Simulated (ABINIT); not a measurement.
# One-shot and iterated GW across 7 crystals

Aim: the change of gap from eigenvalue and quasiparticle self-consistency over a set of crystals.

Gaps and energies not marked as measured are computed: ABINIT 10.8.3, plane waves, norm-conserving files.

The database entry behind the starting cell differs from later determinations by our own check (0.1 to 0.3 % short, probably kX units), so it need not match the best structure at ambient conditions.

## 1. Method

Loops that did not settle are left out of this table. Each loop was run until the gap settled to 0.01 to 0.02 eV. evGW0 updates the levels in G alone, evGW those in G and W, QSGW levels and orbitals. Where a scheme ran at other bands or cutoff, its change from its own G0W0 step is added to the G0W0 column.

One of the inputs, for Te2W (P6_3/mmc):

```
acell 3*1.0 Angstrom
rprim 
  3.561546647824 -0.000000000006 0.000000000000
  -1.780773323907 3.084389873782 0.000000000000
  0.000000000000 0.000000000000 14.847225700000
ntypat 2
znucl 52 74
natom 6
typat 1 1 1 1 2 2
xred 
  0.333333333333 0.666666666667 0.870815100000
  0.666666666667 0.333333333333 0.129184900000
  0.666666666667 0.333333333333 0.370815100000
  0.333333333333 0.666666666667 0.629184900000
  0.333333333333 0.666666666667 0.250000000000
  0.666666666667 0.333333333333 0.750000000000
pp_dirpath "pseudos"
pseudos "Te.upf, W.upf"
ecut 58
ngkpt 3 3 1
nshiftk 1
shiftk 0 0 0
kptopt 1
chksymbreak 0
istwfk *1
occopt 1
irdwfk 1
optdriver 4
nband 260
gwcalctyp 0
ecutsigx 58
symsigma 1
nkptgw 2
kptgw 
  0.3333333333 0.3333333333 0.0000000000
  0.0000000000 0.0000000000 0.0000000000
bdgw 
  61 64
  61 64
ecuteps 4.8
irdscr 1
ppmodel 1
indata_prefix "in"
outdata_prefix "out"
tmpdata_prefix "tmp"
```

## 2. The crystals

```tsv
crystal	space group	atoms	Å³/atom	start	mesh	bands	screening cutoff (eV)
Te2W (P6_3/mmc)	P6_3/mmc	6	27.2	PBEsol	3×3×1	260	130.6
HCl (Imm2)	Imm2	2	26.5	LDA	4×4×4	44	108.8
TlCl (Pm-3m)	Pm-3m	2	28.2	PBE	4×4×4	82	130.6
MgTe (Fm-3m)	Fm-3m	2	26.3	LDA	4×4×4	56	108.8
ZnSe (Stilleite)	F-43m	2	22.8	PBE	4×4×4	64	106.1
MgS (Niningerite)	Fm-3m	2	17.6	LDA	4×4×4	34	108.8
KZnF3 (Pm-3m)	Pm-3m	5	13.3	LDA	2×2×2	69	106.1
```

## 3. Gaps on the mesh

In eV.

```tsv
crystal	start	G0W0	evGW0	evGW	QSGW
Te2W (P6_3/mmc)	0.94	1.42	1.48	1.54	1.41
HCl (Imm2)	4.80	9.03	-	-	10.46
TlCl (Pm-3m)	2.08	3.22	3.39	3.76	3.77
MgTe (Fm-3m)	0.36	1.01	1.11	1.27	1.36
ZnSe (Stilleite)	1.29	2.01	2.13	2.37	2.43
MgS (Niningerite)	2.56	4.27	-	-	5.00
KZnF3 (Pm-3m)	3.74	7.91	8.49	9.52	9.56
```

## 4. Differences

```tsv
treatment	crystals	mean change from G0W0 (eV)	least	most	mean change (% of the gap)
evGW0	5	+0.21	+0.05	+0.59	+6
evGW	5	+0.58	+0.11	+1.61	+18
QSGW	7	+0.73	−0.02	+1.65	+18
```

## 5. Results

| Property | Result |
| --- | --- |
| crystals | 7 |
| nearest to G0W0 | evGW0, +0.21 eV on average |
| farthest from G0W0 | QSGW, +0.73 eV on average |

What this shows: Against G0W0 the mean changes are +0.21 eV (evGW0), +0.58 eV (evGW) and +0.73 eV (QSGW). Updating W usually weakens the screening, since the gap it sees is wider. Relative to its gap, MgTe (Fm-3m) responds most to QSGW: +0.34 eV on 1.01 eV. For evGW0 the change grows with the gap (correlation 0.99). For evGW the change grows with the gap (correlation 0.99). Vertex terms are left out. For MgTe, Te2W, TlCl and ZnSe: the many-body steps are scalar-relativistic: spin-orbit coupling is not in them. In the updated screening the q = 0 part is built from Kohn-Sham bands under a rigid shift, the other q from the quasiparticle levels. For TlCl: where an edge is built on 6p states of lead, bismuth or thallium, scalar-relativistic gaps usually stand too wide, by a few tenths to over one eV. For KZnF3: a d shell, filled or nearly so, lies near the gap. One-shot GW converges very slowly in bands there, not always from below, and on a semilocal start the gap tends to come out low; starts rich in exact exchange can overshoot instead.

Wall times in the study that this comes from, which may hold more runs than are used here (ABINIT), on shared hosts:

| run | level | formula | atoms | k-mesh | cutoff | bands | screening cutoff | frequencies | hardware | runs | wall time |
| --- | --- | --- | --- | --- | --- | --- | --- | --- | --- | --- | --- |
| SCF | LDA | KZnF3; MgS | 2 to 5 | 6×6×6 | 36 Ha to 38 Ha | – | – | – | 4 MPI ranks of Arm Neoverse V2 | 2 | 5.5 to 35 s each |
| bands | LDA | KZnF3; MgS | 2 to 5 | – | 36 Ha to 38 Ha | – | – | – | 4 MPI ranks of Arm Neoverse V2 | 2 | 7.8 to 45 s each |
| states at fixed density | LDA | KZnF3; MgS | 2 to 5 | 2×2×2 to 4×4×4 | 36 Ha to 38 Ha | 38 to 56 | – | – | 4 MPI ranks of Arm Neoverse V2 | 2 | 4.7 to 10 s each |
| screening | LDA | KZnF3; MgS | 2 to 5 | 2×2×2 to 4×4×4 | 36 Ha to 38 Ha | 34 to 52 | 3.2 Ha to 4 Ha | plasmon pole | 4 MPI ranks of Arm Neoverse V2 | 2 | 4 to 5.2 s each |
| G0W0 self-energy | LDA | KZnF3; MgS | 2 to 5 | 2×2×2 to 4×4×4 | 36 Ha to 38 Ha | 34 to 52 | 3.2 Ha to 4 Ha | plasmon pole | 4 MPI ranks of Arm Neoverse V2 | 2 | 2.5 to 3.6 s each |
| QSGW self-energy, one cycle | LDA | KZnF3; MgS | 2 to 5 | 2×2×2 to 4×4×4 | 36 Ha to 38 Ha | 34 to 52 | 3.2 Ha to 4 Ha | plasmon pole | 4 MPI ranks of Arm Neoverse V2 | 13 | 11 to 43 s each |
| screening, one cycle | LDA | KZnF3; MgS | 2 to 5 | 2×2×2 to 4×4×4 | 36 Ha to 38 Ha | 34 to 52 | 3.2 Ha to 4 Ha | plasmon pole | 4 MPI ranks of Arm Neoverse V2 | 21 | 2.1 to 4.7 s each |
| SCF | LDA | KZnF3 | 5 | 6×6×6 | 36 Ha | – | – | – | 4 MPI ranks of Arm Neoverse V1 | 1 | 43 s |
| bands | LDA | KZnF3 | 5 | – | 36 Ha | – | – | – | 4 MPI ranks of Arm Neoverse V1 | 1 | 54 s |
| states at fixed density | LDA | KZnF3 | 5 | 2×2×2 | 36 Ha | 75 | – | – | 4 MPI ranks of Arm Neoverse V1 | 1 | 20 s |
| screening | LDA | KZnF3 | 5 | 2×2×2 | 36 Ha | 69 | 3.9 Ha | plasmon pole | 4 MPI ranks of Arm Neoverse V1 | 1 | 8.3 s |
| G0W0 self-energy | LDA | KZnF3 | 5 | 2×2×2 | 36 Ha | 69 | 3.9 Ha | plasmon pole | 4 MPI ranks of Arm Neoverse V1 | 1 | 5.1 s |
| evGW0 self-energy, one cycle | LDA | KZnF3 | 5 | 2×2×2 | 36 Ha | 69 | 3.9 Ha | plasmon pole | 4 MPI ranks of Arm Neoverse V1 | 3 | 20 s each |
| screening, one cycle | LDA | KZnF3 | 5 | 2×2×2 | 36 Ha | 69 | 3.9 Ha | plasmon pole | 4 MPI ranks of Arm Neoverse V1 | 7 | 4.7 to 6.9 s each |
| evGW self-energy, one cycle | LDA | KZnF3 | 5 | 2×2×2 | 36 Ha | 69 | 3.9 Ha | plasmon pole | 4 MPI ranks of Arm Neoverse V1 | 4 | 20 s each |
| SCF | PBE | ZnSe; TlCl | 2 | 6×6×6 | 34 Ha to 48 Ha | – | – | – | 4 MPI ranks of Arm Neoverse V1 | 2 | 15 to 28 s each |
| bands | PBE | ZnSe; TlCl | 2 | – | 34 Ha to 48 Ha | – | – | – | 4 MPI ranks of Arm Neoverse V1 | 2 | 17 to 30 s each |
| states at fixed density | PBE | ZnSe; TlCl | 2 | 4×4×4 | 34 Ha to 48 Ha | 60 to 103 | – | – | 4 MPI ranks of Arm Neoverse V1 | 2 | 19 to 29 s each |
| screening | PBE | ZnSe; TlCl | 2 | 4×4×4 | 34 Ha to 48 Ha | 56 to 95 | 4 Ha to 5 Ha | plasmon pole | 4 MPI ranks of Arm Neoverse V1 | 2 | 15 to 41 s each |
| G0W0 self-energy | PBE | ZnSe; TlCl | 2 | 4×4×4 | 34 Ha to 48 Ha | 56 to 95 | 4 Ha to 5 Ha | plasmon pole | 4 MPI ranks of Arm Neoverse V1 | 2 | 5.8 to 5.9 s each |
| QSGW self-energy, one cycle | PBE | ZnSe; TlCl | 2 | 4×4×4 | 34 Ha to 48 Ha | 56 to 95 | 4 Ha to 5 Ha | plasmon pole | 4 MPI ranks of Arm Neoverse V1 | 13 | 65 s to 4.6 min each |
| screening, one cycle | PBE | ZnSe; TlCl | 2 | 4×4×4 | 34 Ha to 48 Ha | 56 to 95 | 4 Ha to 5 Ha | plasmon pole | 4 MPI ranks of Arm Neoverse V1 | 21 | 5.3 to 35 s each |
| SCF | PBE | ZnSe | 2 | 6×6×6 | 48 Ha | – | – | – | 8 MPI ranks of Intel Xeon Platinum 8488C (Sapphire Rapids) | 1 | 17 s |
| bands | PBE | ZnSe | 2 | – | 48 Ha | – | – | – | 8 MPI ranks of Intel Xeon Platinum 8488C (Sapphire Rapids) | 1 | 20 s |
| states at fixed density | PBE | ZnSe | 2 | 4×4×4 | 48 Ha | 149 | – | – | 8 MPI ranks of Intel Xeon Platinum 8488C (Sapphire Rapids) | 1 | 96 s |
| screening | PBE | ZnSe | 2 | 4×4×4 | 48 Ha | 141 | 6 Ha | plasmon pole | 8 MPI ranks of Intel Xeon Platinum 8488C (Sapphire Rapids) | 1 | 45 s |
| G0W0 self-energy | PBE | ZnSe | 2 | 4×4×4 | 48 Ha | 141 | 6 Ha | plasmon pole | 8 MPI ranks of Intel Xeon Platinum 8488C (Sapphire Rapids) | 1 | 5.5 s |
| evGW0 self-energy, one cycle | PBE | ZnSe | 2 | 4×4×4 | 48 Ha | 141 | 6 Ha | plasmon pole | 8 MPI ranks of Intel Xeon Platinum 8488C (Sapphire Rapids) | 3 | 2 to 2.1 min each |
| screening, one cycle | PBE | ZnSe | 2 | 4×4×4 | 48 Ha | 141 | 6 Ha | plasmon pole | 8 MPI ranks of Intel Xeon Platinum 8488C (Sapphire Rapids) | 6 | 9.6 to 35 s each |
| evGW self-energy, one cycle | PBE | ZnSe | 2 | 4×4×4 | 48 Ha | 141 | 6 Ha | plasmon pole | 8 MPI ranks of Intel Xeon Platinum 8488C (Sapphire Rapids) | 3 | 1.7 to 2.2 min each |
| SCF | PBE | ZnSe | 2 | 6×6×6 | 48 Ha | – | – | – | 4 MPI ranks of Arm Neoverse V2 | 1 | 21 s |
| bands | PBE | ZnSe | 2 | – | 48 Ha | – | – | – | 4 MPI ranks of Arm Neoverse V2 | 1 | 22 s |
| states at fixed density | PBE | ZnSe | 2 | 4×4×4 | 48 Ha | 70 | – | – | 4 MPI ranks of Arm Neoverse V2 | 1 | 11 s |
| screening | PBE | ZnSe | 2 | 4×4×4 | 48 Ha | 64 | 3.9 Ha | plasmon pole | 4 MPI ranks of Arm Neoverse V2 | 1 | 18 s |
| G0W0 self-energy | PBE | ZnSe | 2 | 4×4×4 | 48 Ha | 64 | 3.9 Ha | plasmon pole | 4 MPI ranks of Arm Neoverse V2 | 1 | 3.5 s |
| evGW0 self-energy, one cycle | PBE | ZnSe | 2 | 4×4×4 | 48 Ha | 64 | 3.9 Ha | plasmon pole | 4 MPI ranks of Arm Neoverse V2 | 3 | 58 to 61 s each |
| screening, one cycle | PBE | ZnSe | 2 | 4×4×4 | 48 Ha | 64 | 3.9 Ha | plasmon pole | 4 MPI ranks of Arm Neoverse V2 | 6 | 5.4 to 15 s each |
| evGW self-energy, one cycle | PBE | ZnSe | 2 | 4×4×4 | 48 Ha | 64 | 3.9 Ha | plasmon pole | 4 MPI ranks of Arm Neoverse V2 | 3 | 59 to 60 s each |
| SCF | LDA | MgTe | 2 | 6×6×6 | 39 Ha | – | – | – | 8 MPI ranks of Arm Neoverse V1 | 2 | 8.8 s each |
| bands | LDA | MgTe | 2 | – | 39 Ha | – | – | – | 8 MPI ranks of Arm Neoverse V1 | 2 | 12 s each |
| states at fixed density | LDA | MgTe | 2 | 4×4×4 | 39 Ha | 60 to 88 | – | – | 8 MPI ranks of Arm Neoverse V1 | 2 | 7 to 9.9 s each |
| screening | LDA | MgTe | 2 | 4×4×4 | 39 Ha | 56 to 80 | 4 Ha to 4.8 Ha | plasmon pole | 8 MPI ranks of Arm Neoverse V1 | 2 | 10 to 14 s each |
| G0W0 self-energy | LDA | MgTe | 2 | 4×4×4 | 39 Ha | 56 to 80 | 4 Ha to 4.8 Ha | plasmon pole | 8 MPI ranks of Arm Neoverse V1 | 2 | 4.2 to 5 s each |
| evGW0 self-energy, one cycle | LDA | MgTe | 2 | 4×4×4 | 39 Ha | 80 | 4.8 Ha | plasmon pole | 8 MPI ranks of Arm Neoverse V1 | 3 | 44 to 45 s each |
| screening, one cycle | LDA | MgTe | 2 | 4×4×4 | 39 Ha | 56 to 80 | 4 Ha to 4.8 Ha | plasmon pole | 8 MPI ranks of Arm Neoverse V1 | 14 | 3.7 to 13 s each |
| evGW self-energy, one cycle | LDA | MgTe | 2 | 4×4×4 | 39 Ha | 80 | 4.8 Ha | plasmon pole | 8 MPI ranks of Arm Neoverse V1 | 3 | 45 s each |
| QSGW self-energy, one cycle | LDA | MgTe | 2 | 4×4×4 | 39 Ha | 56 | 4 Ha | plasmon pole | 8 MPI ranks of Arm Neoverse V1 | 5 | 57 to 58 s each |
| SCF | PBE | TlCl | 2 | 6×6×6 | 34 Ha | – | – | – | 8 MPI ranks of Arm Neoverse V2 | 1 | 7.8 s |
| bands | PBE | TlCl | 2 | – | 34 Ha | – | – | – | 8 MPI ranks of Arm Neoverse V2 | 1 | 8.6 s |
| states at fixed density | PBE | TlCl | 2 | 4×4×4 | 34 Ha | 90 | – | – | 8 MPI ranks of Arm Neoverse V2 | 1 | 14 s |
| screening | PBE | TlCl | 2 | 4×4×4 | 34 Ha | 82 | 4.8 Ha | plasmon pole | 8 MPI ranks of Arm Neoverse V2 | 1 | 10 s |
| G0W0 self-energy | PBE | TlCl | 2 | 4×4×4 | 34 Ha | 82 | 4.8 Ha | plasmon pole | 8 MPI ranks of Arm Neoverse V2 | 1 | 4.8 s |
| evGW0 self-energy, one cycle | PBE | TlCl | 2 | 4×4×4 | 34 Ha | 82 | 4.8 Ha | plasmon pole | 8 MPI ranks of Arm Neoverse V2 | 3 | 38 s each |
| screening, one cycle | PBE | TlCl | 2 | 4×4×4 | 34 Ha | 82 | 4.8 Ha | plasmon pole | 8 MPI ranks of Arm Neoverse V2 | 6 | 4 to 8.7 s each |
| evGW self-energy, one cycle | PBE | TlCl | 2 | 4×4×4 | 34 Ha | 82 | 4.8 Ha | plasmon pole | 8 MPI ranks of Arm Neoverse V2 | 3 | 38 s each |
| SCF | LDA | HCl | 2 | 6×6×6 | 31 Ha | – | – | – | 8 MPI ranks of Arm Neoverse N1 | 1 | 12 s |
| bands | LDA | HCl | 2 | – | 31 Ha | – | – | – | 8 MPI ranks of Arm Neoverse N1 | 1 | 12 s |
| states at fixed density | LDA | HCl | 2 | 4×4×4 | 31 Ha | 48 | – | – | 8 MPI ranks of Arm Neoverse N1 | 1 | 20 s |
| screening | LDA | HCl | 2 | 4×4×4 | 31 Ha | 44 | 4 Ha | plasmon pole | 8 MPI ranks of Arm Neoverse N1 | 1 | 2 min |
| G0W0 self-energy | LDA | HCl | 2 | 4×4×4 | 31 Ha | 44 | 4 Ha | plasmon pole | 8 MPI ranks of Arm Neoverse N1 | 1 | 6.7 s |
| QSGW self-energy, one cycle | LDA | HCl | 2 | 4×4×4 | 31 Ha | 44 | 4 Ha | plasmon pole | 8 MPI ranks of Arm Neoverse N1 | 7 | 7.9 to 13 min each |
| screening, one cycle | LDA | HCl | 2 | 4×4×4 | 31 Ha | 44 | 4 Ha | plasmon pole | 8 MPI ranks of Arm Neoverse N1 | 12 | 4.5 s to 3.1 min each |
| SCF | PBEsol | Te2W | 6 | 6×6×1 | 58 Ha | – | – | – | 4 MPI ranks of Intel Xeon Platinum 8488C (Sapphire Rapids) | 1 | 4.2 min |
| states at fixed density | PBEsol | Te2W | 6 | 3×3×1 | 58 Ha | 203 | – | – | 3 MPI ranks of Intel Xeon Platinum 8488C (Sapphire Rapids) | 1 | 5.5 min |
| screening | PBEsol | Te2W | 6 | 3×3×1 | 58 Ha | 185 | 4 Ha | plasmon pole | 4 MPI ranks of Intel Xeon Platinum 8488C (Sapphire Rapids) | 1 | 4 min |
| G0W0 self-energy | PBEsol | Te2W | 6 | 3×3×1 | 58 Ha | 185 | 4 Ha | plasmon pole | 4 MPI ranks of Intel Xeon Platinum 8488C (Sapphire Rapids) | 1 | 22 s |
| QSGW self-energy, one cycle | PBEsol | Te2W | 6 | 3×3×1 | 58 Ha | 185 | 4 Ha | plasmon pole | 4 MPI ranks of Intel Xeon Platinum 8488C (Sapphire Rapids) | 5 | 2.6 to 3.2 min each |
| screening, one cycle | PBEsol | Te2W | 6 | 3×3×1 | 58 Ha | 185 | 4 Ha | plasmon pole | 4 MPI ranks of Intel Xeon Platinum 8488C (Sapphire Rapids) | 8 | 52 s to 3.4 min each |
| SCF | PBEsol | Te2W | 6 | 6×6×1 | 58 Ha | – | – | – | 7 MPI ranks of Arm Neoverse V1 | 1 | 1.9 min |
| states at fixed density | PBEsol | Te2W | 6 | 3×3×1 | 58 Ha | 286 | – | – | 3 MPI ranks × 2 threads of Arm Neoverse V1 | 1 | 4.6 min |
| screening | PBEsol | Te2W | 6 | 3×3×1 | 58 Ha | 260 | 4.8 Ha | plasmon pole | 8 MPI ranks of Arm Neoverse V1 | 1 | 2.9 min |
| G0W0 self-energy | PBEsol | Te2W | 6 | 3×3×1 | 58 Ha | 260 | 4.8 Ha | plasmon pole | 8 MPI ranks of Arm Neoverse V1 | 1 | 24 s |
| evGW0 self-energy, one cycle | PBEsol | Te2W | 6 | 3×3×1 | 58 Ha | 260 | 4.8 Ha | plasmon pole | 8 MPI ranks of Arm Neoverse V1 | 4 | 2.5 min each |
| screening, one cycle | PBEsol | Te2W | 6 | 3×3×1 | 58 Ha | 260 | 4.8 Ha | plasmon pole | 8 MPI ranks of Arm Neoverse V1 | 4 | 47 s to 2.3 min each |
| evGW self-energy, one cycle | PBEsol | Te2W | 6 | 3×3×1 | 58 Ha | 260 | 4.8 Ha | plasmon pole | 8 MPI ranks of Arm Neoverse V1 | 2 | 2.5 min each |

Each time is that of one step. Some steps read the files of earlier runs, which need not all be listed here.

[Logs are printed without paths, hosts, clocks, repeated set-up lines and the standing remarks that a program may print on its own settings, such as how far it seeks lower states.]

[Left out beforehand: crystals with runaway screening, known faults of the files or negative or very small gaps, and measured values struck by readers.]

[Hosts, paths, dates, database ids (printed as entryN), source tags and the programs' standing remarks are cut or masked in the printed files.]
